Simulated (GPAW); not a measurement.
# Local fields in the dielectric function of GaN (F-43m)

What do local fields and a kernel do to the response of GaN (F-43m)?

Main program and level: GPAW 26.7.0; PBE and many-body steps on it, plane waves.

## Step 1: Starting point

The structure is cubic, space group F-43m (No. 216). The conventional cell has a = 4.507 Å, b = 4.507 Å, c = 4.507 Å, α = 90.00°, β = 90.00°, γ = 90.00°. Ga has 4 N at 1.95 Å nearest. Nearest to N lie 4 Ga at 1.95 Å. Farther neighbours and most contacts between anions are not listed.

Structure file:

```cif
data_structure
_symmetry_space_group_name_H-M 'P 1'
_symmetry_Int_Tables_number 1
_cell_length_a 3.1869
_cell_length_b 3.1869
_cell_length_c 3.1869
_cell_angle_alpha 60.000
_cell_angle_beta 60.000
_cell_angle_gamma 60.000
_cell_volume 22.89
loop_
_atom_site_label
_atom_site_type_symbol
_atom_site_fract_x
_atom_site_fract_y
_atom_site_fract_z
_atom_site_occupancy
Ga1 Ga 0.00000 0.00000 0.00000 1
N2 N 0.75000 0.75000 0.75000 1
```

The cell and positions are those that the Materials Project relaxed with its own functionals (PBE, PBE+U or r2SCAN), kept fixed. This is not the form that GaN usually takes at ambient conditions.

## Step 2: Empty states on the mesh, 12×12×12 mesh, 30 bands

This step: GPAW 26.7.0; DFT, PBE, plane waves, PAW.

The sums over transitions need many empty states on a uniform mesh; this step solves for them.

The input, run.py:

```python
import json
import numpy as np
from gpaw.mpi import world
from gpaw import GPAW

calc = GPAW('gs.gpw').fixed_density(kpts={'size': (12, 12, 12), 'gamma': True},
    nbands=36,
    convergence={'bands': 30},
    txt='nscf.txt')
calc.write('full.gpw', mode='all')
res = {}
kpts = calc.get_ibz_k_points()
res['kpts'] = kpts
res['eigenvalues'] = [calc.get_eigenvalues(kpt=k) for k in range(len(kpts))]
res['n_electrons'] = calc.get_number_of_electrons()

if world.rank == 0:
    with open('result.json', 'w') as f:
        json.dump(res, f, default=lambda x: x.tolist())
```

Run with:

```console
> mpirun -n 4 gpaw python run.py
```

Numbers of over 12 decimals in the logs are rounded to 6 here.

The log of the run:

```text
Diagonalizing LCAO Hamiltonian
Converting LCAO to pw mode
convergence criteria:
- Maximum integral of absolute [eigenst]ate change: 4e-08 eV^2 / valence electron
maximum number of iterations: 100

SCF iterations
|iter     |     time |      energy | eigst |  dens |
|iter:   1|  |             | +3.83 |       |
|iter:   2|  |             | +2.18 |       |
|iter:   3|  |             | +0.51 |       |
[...]
|iter:  10|  |             | -6.78 |       |
|iter:  11|  |             | -7.40 |       |
|iter:  12|  |             | -7.91c|       |
SCF steps: 12
  __  _  _
 | _ |_)|_||  |
 |__||  | ||/\| - 26.7.0

Input parameters:
  mode=PW(ecut=600.0),
  convergence={'bands': 30},
  gpts=array([20, 20, 20]),
  kpts=MonkhorstPack(size=(12, 12, 12), gamma=True),
  maxiter=100,
  nbands=36,
  occupations=Occupations(name='fermi-dirac', width=0.001, fixmagmom=False),
  parallel={},
  xc=XC(name='PBE')
# Writing to full.gpw (mode='all')
  [... matrices ...]

timing:  # [seconds]
  Total: 0.057  # ━━━━━━━━━━━━━━━━━━━━━━━━━━━━━━━━━━━━━━━━━━━━━━━━━━━━━━━━━━━
```

The job ended after 9.6 s (4 MPI ranks of Intel Xeon Platinum 8488C (Sapphire Rapids), shared host; peak memory 0.69 GiB; 37 s of CPU time).

This step gave:

- gap: 1.804 eV
- k of the valence top: 0, 0, 0
- k of the conduction bottom: 0, 0, 0
- least direct gap: 1.804 eV
- k points computed: 72
- lowest point of the top converged band, above the valence top: 51.2398 eV

On this mesh the gap is 1.804 eV.

## Step 3: RPA response

The response function is computed on a frequency grid, with local fields up to the given cutoff.

This step: linear response, RPA, on PBE, plane waves, PAW.

The input, run.py:

```python
import json
import numpy as np
from gpaw.mpi import world
from gpaw.response.df import DielectricFunction

df = DielectricFunction('full.gpw',
    ecut=50,
    nbands=30,
    eta=0.2,
    frequencies={'type': 'nonlinear', 'domega0': 0.05, 'omega2': 10.0},
    intraband=False,
    txt='df.txt')
res = {'optical': {}, 'eels': []}
for d in 'x':
    y0, y = df.get_dielectric_function(direction=d, xc='RPA', filename=None)
    res['optical'][d] = [y0.real, y0.imag, y.real, y.imag]
res['w'] = df.get_frequencies()
for q_c in [[0.0833333333, 0, 0], [0.25, 0, 0], [0.5, 0, 0], [0.75, 0, 0], [1.25, 0, 0]]:
    res['eels'].append(df.get_eels_spectrum(q_c=q_c, xc='RPA', filename=None))

if world.rank == 0:
    with open('result.json', 'w') as f:
        json.dump(res, f, default=lambda x: x.tolist())
```

Run with:

```console
> mpirun -n 4 gpaw python run.py
```

The log of the run:

```text
Using integrator: PointIntegrator
NonLinearFrequencyDescriptor(from 0.000 to 72.321 eV, 363 points)
Nonperiodic BCs:  [False False False]
Using integrator: PointIntegrator
NonLinearFrequencyDescriptor(from 0.000 to 72.321 eV, 363 points)
Nonperiodic BCs:  [False False False]

Calculating chi0 body with:
    Ground state adapter containing:
    Number of spins: 1
    Number of kpoints: 1728
    Number of irreducible kpoints: 72
    Number of completely occupied states: 4
    Number of partially occupied states: 4
    Occupied states memory: 0.48828125 M / cpu

    Linear response parametrization:
    q_c: [0.0, 0.0, 0.0]
    Number of frequency points: 363
    Planewave cutoff: 50.0
    Number of bands: 30
    Number of planewaves: 15
    Broadening (eta): 0.2
    comm.size: 4
    kncomm.size: 4
    blockcomm.size: 1

    Memory estimate of potentially large arrays:
        chi0_wGG: 1.246262 M / cpu
Integrating chi0 body.

Symmetries of q_c:
    Direct symmetries (Uq -> q): 24
    Indirect symmetries (TUq -> q): 24
In total 48 allowed symmetries.

  [... matrices ...]
72 groups of equivalent kpoints. 95.833333% reduction.

Integral kind: spectral function

Calculating chi0 optical extensions with:
    Ground state adapter containing:
    Number of spins: 1
    Number of kpoints: 1728
    Number of irreducible kpoints: 72
    Number of completely occupied states: 4
    Number of partially occupied states: 4
    Occupied states memory: 0.48828125 M / cpu

    Linear response parametrization:
    Number of frequency points: 363
    Planewave cutoff: 50.0
    Number of bands: 30
    Number of planewaves: 15
    Broadening (eta): 0.2
Integrating chi0 head and wings.

Symmetries of q_c:
    Direct symmetries (Uq -> q): 24
    Indirect symmetries (TUq -> q): 24
In total 48 allowed symmetries.

  [... matrices ...]
72 groups of equivalent kpoints. 95.833333% reduction.

Integral kind: spectral function wings

Calculating chi0 body with:
    Ground state adapter containing:
    Number of spins: 1
    Number of kpoints: 1728
    Number of irreducible kpoints: 72
    Number of completely occupied states: 4
    Number of partially occupied states: 4
    Occupied states memory: 0.48828125 M / cpu

    Linear response parametrization:
    q_c: [0.0833333333, 0.0, 0.0]
    Number of frequency points: 363
    Planewave cutoff: 50.0
    Number of bands: 30
    Number of planewaves: 15
    Broadening (eta): 0.2
    comm.size: 4
    kncomm.size: 4
    blockcomm.size: 1

    Memory estimate of potentially large arrays:
        chi0_wGG: 1.246262 M / cpu
Integrating chi0 body.

Symmetries of q_c:
    Direct symmetries (Uq -> q): 6
    Indirect symmetries (TUq -> q): 0
In total 6 allowed symmetries.

  [... matrices ...]
364 groups of equivalent kpoints. 78.935185% reduction.

Integral kind: spectral function

[... 4 further calls ...]
```

Elapsed: 10 s, on 4 MPI ranks; peak memory 0.92 GiB; 39 s of CPU time.

Numbers from this step:

```yaml
eps_at_zero_frequency: 5.710
the_same_without_local_fields: 5.917
```

The static value is 5.71.

The ε₂ has structure finer than the step of the table below, so its rows give means over 2 eV, whole bins alone (the curve runs from 0 to 39.8 eV). Peaks (eV: height): xx, no local fields 7.0: 7.93, 9.2: 7.12, 11.4: 6.11; xx, local fields 7.0: 7.53, 10.0: 5.56, 11.6: 5.05.

RPA, broadening 0.2 eV. The ε₂ by photon energy; means over each step:

```tsv
photon energy (eV)	xx, no local fields	xx, local fields
2	0.796	0.823
4	2.07	2.17
6	5.52	5.45
8	5.96	5.34
10	5.88	4.66
12	4.59	4.37
14	1.77	2.02
16	0.888	0.962
18	0.582	0.629
20	0.395	0.421
22	0.294	0.305
24	0.247	0.259
26	0.171	0.158
28	0.180	0.124
30	0.245	0.166
32	0.164	0.181
34	0.138	0.162
36	0.113	0.145
38	0.109	0.141
```

The loss function, xx has structure finer than the step of the table below, so its rows give means over 1 eV, whole bins alone (the curve runs from 0 to 39.8 eV). Peaks (eV: height): 19.8: 2.75, 21.4: 3.30.

Optical limit, local fields. The loss function, xx by energy loss; means over each step:

energy loss (eV), loss function, xx and a bar:
```
        1       0.00 
        2       0.02 
        3       0.04 
        4       0.05 #
        5       0.06 #
        6       0.07 #
        7       0.12 #
        8       0.19 ##
        9       0.19 ##
       10       0.20 ##
       11       0.24 ###
       12       0.20 ##
       13       0.25 ###
       14       0.30 ###
       15       0.43 #####
       16       0.63 #######
       17       0.89 ##########
       18       1.24 ##############
       19       1.75 ####################
       20       2.40 ###########################
       21       2.66 ##############################
       22       2.46 ############################
       23       1.97 ######################
       24       1.71 ###################
       25       1.32 ###############
       26       0.79 #########
       27       0.55 ######
       28       0.40 ####
       29       0.32 ####
       30       0.35 ####
       31       0.43 #####
       32       0.40 #####
       33       0.33 ####
       34       0.31 ###
       35       0.34 ####
       36       0.27 ###
       37       0.28 ###
       38       0.26 ###
       39       0.24 ###
```

The -Im 1/eps(q) has structure finer than the step of the table below, so its rows give means over 2.5 eV, whole bins alone (the curve runs from 0 to 39.8 eV). Peaks (eV: height): q = 0.201 1/A 21.20: 2.78; q = 0.604 1/A 22.40: 2.09; q = 1.207 1/A 22.20: 1.00, 27.00: 1.02; q = 1.811 1/A 21.60: 0.462, 25.40: 0.582, 31.40: 0.792, 36.20: 0.639; q = 3.018 1/A 25.40: 0.212.

RPA, local fields; q along the first reciprocal vector. Table of -Im 1/eps(q) by energy loss; means over each step:

```tsv
energy loss (eV)	q = 0.201 1/A	q = 0.604 1/A	q = 1.207 1/A	q = 1.811 1/A	q = 3.018 1/A
2.5	0.0215	0.00432	0.00167	0.00192	7.9e-4
5.0	0.0549	0.0362	0.00853	0.0143	0.01000
7.5	0.140	0.0881	0.0332	0.0291	0.0339
10.0	0.204	0.184	0.105	0.0712	0.0607
12.5	0.224	0.232	0.210	0.145	0.0629
15.0	0.437	0.477	0.400	0.228	0.0643
17.5	1.02	0.872	0.565	0.260	0.0710
20.0	2.34	1.56	0.665	0.356	0.0914
22.5	2.07	1.79	0.888	0.400	0.128
25.0	1.21	1.42	0.904	0.485	0.178
27.5	0.506	0.671	0.958	0.486	0.166
30.0	0.332	0.482	0.850	0.623	0.183
32.5	0.392	0.474	0.700	0.722	0.200
35.0	0.326	0.377	0.493	0.577	0.202
37.5	0.319	0.360	0.432	0.540	0.241
```

## Step 4: ALDA response

This step: linear response, ALDA, on PBE, plane waves, PAW.

run.py, as its differences from that of step 3:

```diff
@@ -14,7 +14,7 @@
 for d in 'x':
-    y0, y = df.get_dielectric_function(direction=d, xc='RPA', filename=None)
+    y0, y = df.get_dielectric_function(direction=d, xc='ALDA', filename=None)
     res['optical'][d] = [y0.real, y0.imag, y.real, y.imag]
 res['w'] = df.get_frequencies()
-for q_c in [[0.0833333333, 0, 0], [0.25, 0, 0], [0.5, 0, 0], [0.75, 0, 0], [1.25, 0, 0]]:
-    res['eels'].append(df.get_eels_spectrum(q_c=q_c, xc='RPA', filename=None))
+for q_c in [[0.5, 0, 0]]:
+    res['eels'].append(df.get_eels_spectrum(q_c=q_c, xc='ALDA', filename=None))
```

Run with:

```console
> mpirun -n 4 gpaw python run.py
```

The log of the run:

```text
Using integrator: PointIntegrator
NonLinearFrequencyDescriptor(from 0.000 to 72.321 eV, 363 points)
Nonperiodic BCs:  [False False False]
Using integrator: PointIntegrator
NonLinearFrequencyDescriptor(from 0.000 to 72.321 eV, 363 points)
Nonperiodic BCs:  [False False False]

Calculating chi0 body with:
    Ground state adapter containing:
    Number of spins: 1
    Number of kpoints: 1728
    Number of irreducible kpoints: 72
    Number of completely occupied states: 4
    Number of partially occupied states: 4
    Occupied states memory: 0.48828125 M / cpu

    Linear response parametrization:
    q_c: [0.0, 0.0, 0.0]
    Number of frequency points: 363
    Planewave cutoff: 50.0
    Number of bands: 30
    Number of planewaves: 15
    Broadening (eta): 0.2
    comm.size: 4
    kncomm.size: 4
    blockcomm.size: 1

    Memory estimate of potentially large arrays:
        chi0_wGG: 1.246262 M / cpu
Integrating chi0 body.

Symmetries of q_c:
    Direct symmetries (Uq -> q): 24
    Indirect symmetries (TUq -> q): 24
In total 48 allowed symmetries.

  [... matrices ...]
72 groups of equivalent kpoints. 95.833333% reduction.

Integral kind: spectral function

Calculating chi0 optical extensions with:
    Ground state adapter containing:
    Number of spins: 1
    Number of kpoints: 1728
    Number of irreducible kpoints: 72
    Number of completely occupied states: 4
    Number of partially occupied states: 4
    Occupied states memory: 0.48828125 M / cpu

    Linear response parametrization:
    Number of frequency points: 363
    Planewave cutoff: 50.0
    Number of bands: 30
    Number of planewaves: 15
    Broadening (eta): 0.2
Integrating chi0 head and wings.

Symmetries of q_c:
    Direct symmetries (Uq -> q): 24
    Indirect symmetries (TUq -> q): 24
[...]
(0,0)   1.00000000  0.99775570  yes
      (1,-1)  0.00000000  0.00000000  yes
      (1,0)   0.00000000  0.00000000  yes
[...]
In total: 0.999944 of the surface norm square is covered on average
      In total: 0.999944 of the surface norm square could be covered on average

    RSHE of atom 1
      (l,m)   max weight  avg weight  included
[...]
In total: 0.999999 of the surface norm square is covered on average
      In total: 0.999999 of the surface norm square could be covered on average

  [... matrices ...]

Calculating chi0 body with:
    Ground state adapter containing:
    Number of spins: 1
    Number of kpoints: 1728
    Number of irreducible kpoints: 72
    Number of completely occupied states: 4
    Number of partially occupied states: 4
    Occupied states memory: 0.48828125 M / cpu

    Linear response parametrization:
    q_c: [0.5, 0.0, 0.0]
    Number of frequency points: 363
    Planewave cutoff: 50.0
    Number of bands: 30
    Number of planewaves: 22
    Broadening (eta): 0.2
    comm.size: 4
    kncomm.size: 4
    blockcomm.size: 1

    Memory estimate of potentially large arrays:
        chi0_wGG: 2.680847 M / cpu
Integrating chi0 body.

Symmetries of q_c:
    Direct symmetries (Uq -> q): 6
    Indirect symmetries (TUq -> q): 6
In total 12 allowed symmetries.

  [... matrices ...]
189 groups of equivalent kpoints. 89.0625% reduction.

Integral kind: spectral function

Calculating ALDA kernel
Calculating f(G)
    Calculating PAW corrections

    RSHE of atom 0
      (l,m)   max weight  avg weight  included
[...]
[... further lines of this kind ...]
      In total: 0.999944 of the surface norm square is covered on average
      In total: 0.999944 of the surface norm square could be covered on average

    RSHE of atom 1
      (l,m)   max weight  avg weight  included
[...]
(4,-2)  0.00000000  0.00000000  yes
      (4,-1)  0.00000000  0.00000000  yes
      In total: 0.999999 of the surface norm square is covered on average
      In total: 0.999999 of the surface norm square could be covered on average
```

Run time: 5.7 s. Hardware: 4 MPI ranks; peak memory 0.9 GiB.

This step gave:

```
ε at zero frequency           : 5.773
the same without local fields : 5.917
```

The static value is 5.77.

## Step 5: RPA response, local-field cutoff (12×12×12 mesh, 30 bands, screening to 100 eV, broadening 0.2 eV)

This step: linear response, RPA, on PBE, plane waves, PAW.

run.py, as its differences from that of step 4:

```diff
@@ -6,3 +6,3 @@
 df = DielectricFunction('full.gpw',
-    ecut=50,
+    ecut=100,
     nbands=30,
@@ -14,3 +14,3 @@
 for d in 'x':
-    y0, y = df.get_dielectric_function(direction=d, xc='ALDA', filename=None)
+    y0, y = df.get_dielectric_function(direction=d, xc='RPA', filename=None)
     res['optical'][d] = [y0.real, y0.imag, y.real, y.imag]
@@ -18,3 +18,3 @@
 for q_c in [[0.5, 0, 0]]:
-    res['eels'].append(df.get_eels_spectrum(q_c=q_c, xc='ALDA', filename=None))
+    res['eels'].append(df.get_eels_spectrum(q_c=q_c, xc='RPA', filename=None))
```

Run with:

```console
> mpirun -n 4 gpaw python run.py
```

The log of the run:

```text
Using integrator: PointIntegrator
NonLinearFrequencyDescriptor(from 0.000 to 72.321 eV, 363 points)
Nonperiodic BCs:  [False False False]
Using integrator: PointIntegrator
NonLinearFrequencyDescriptor(from 0.000 to 72.321 eV, 363 points)
Nonperiodic BCs:  [False False False]

Calculating chi0 body with:
    Ground state adapter containing:
    Number of spins: 1
    Number of kpoints: 1728
    Number of irreducible kpoints: 72
    Number of completely occupied states: 4
    Number of partially occupied states: 4
    Occupied states memory: 0.48828125 M / cpu

    Linear response parametrization:
    q_c: [0.0, 0.0, 0.0]
    Number of frequency points: 363
    Planewave cutoff: 100.0
    Number of bands: 30
    Number of planewaves: 59
    Broadening (eta): 0.2
    comm.size: 4
    kncomm.size: 4
    blockcomm.size: 1

    Memory estimate of potentially large arrays:
        chi0_wGG: 19.281052 M / cpu
Integrating chi0 body.

Symmetries of q_c:
    Direct symmetries (Uq -> q): 24
    Indirect symmetries (TUq -> q): 24
In total 48 allowed symmetries.

  [... matrices ...]
72 groups of equivalent kpoints. 95.833333% reduction.

Integral kind: spectral function

Calculating chi0 optical extensions with:
    Ground state adapter containing:
    Number of spins: 1
    Number of kpoints: 1728
    Number of irreducible kpoints: 72
    Number of completely occupied states: 4
    Number of partially occupied states: 4
    Occupied states memory: 0.48828125 M / cpu

    Linear response parametrization:
    Number of frequency points: 363
    Planewave cutoff: 100.0
    Number of bands: 30
    Number of planewaves: 59
    Broadening (eta): 0.2
Integrating chi0 head and wings.

Symmetries of q_c:
    Direct symmetries (Uq -> q): 24
    Indirect symmetries (TUq -> q): 24
In total 48 allowed symmetries.

  [... matrices ...]
72 groups of equivalent kpoints. 95.833333% reduction.

Integral kind: spectral function wings

Calculating chi0 body with:
    Ground state adapter containing:
    Number of spins: 1
    Number of kpoints: 1728
    Number of irreducible kpoints: 72
    Number of completely occupied states: 4
    Number of partially occupied states: 4
    Occupied states memory: 0.48828125 M / cpu

    Linear response parametrization:
    q_c: [0.5, 0.0, 0.0]
    Number of frequency points: 363
    Planewave cutoff: 100.0
    Number of bands: 30
    Number of planewaves: 52
    Broadening (eta): 0.2
    comm.size: 4
    kncomm.size: 4
    blockcomm.size: 1

    Memory estimate of potentially large arrays:
        chi0_wGG: 14.977294921875 M / cpu
Integrating chi0 body.

Symmetries of q_c:
    Direct symmetries (Uq -> q): 6
    Indirect symmetries (TUq -> q): 6
In total 12 allowed symmetries.

  [... matrices ...]
189 groups of equivalent kpoints. 89.0625% reduction.

Integral kind: spectral function
```

It took 5.5 s on 4 MPI ranks; peak memory 1 GiB; 21 s of CPU time.

This step gave:

```yaml
eps_at_zero_frequency: 5.511
the_same_without_local_fields: 5.917
```

The static value is 5.51.

(Part 1 of 2 ends here.)

[Paths, hosts, dates, memory and timing lines, banners, echoed tables and standing remarks are left out of the program output.]

[Logs are printed without paths, hosts, clocks, repeated set-up lines and the standing remarks that a program may print on its own settings, such as how far it seeks lower states.]

[Runs of the session that timed out or met a known fault of the program may be left out.]

[Hosts, paths, dates, database ids (printed as entryN), source tags and the programs' standing remarks are cut or masked in the printed files.]
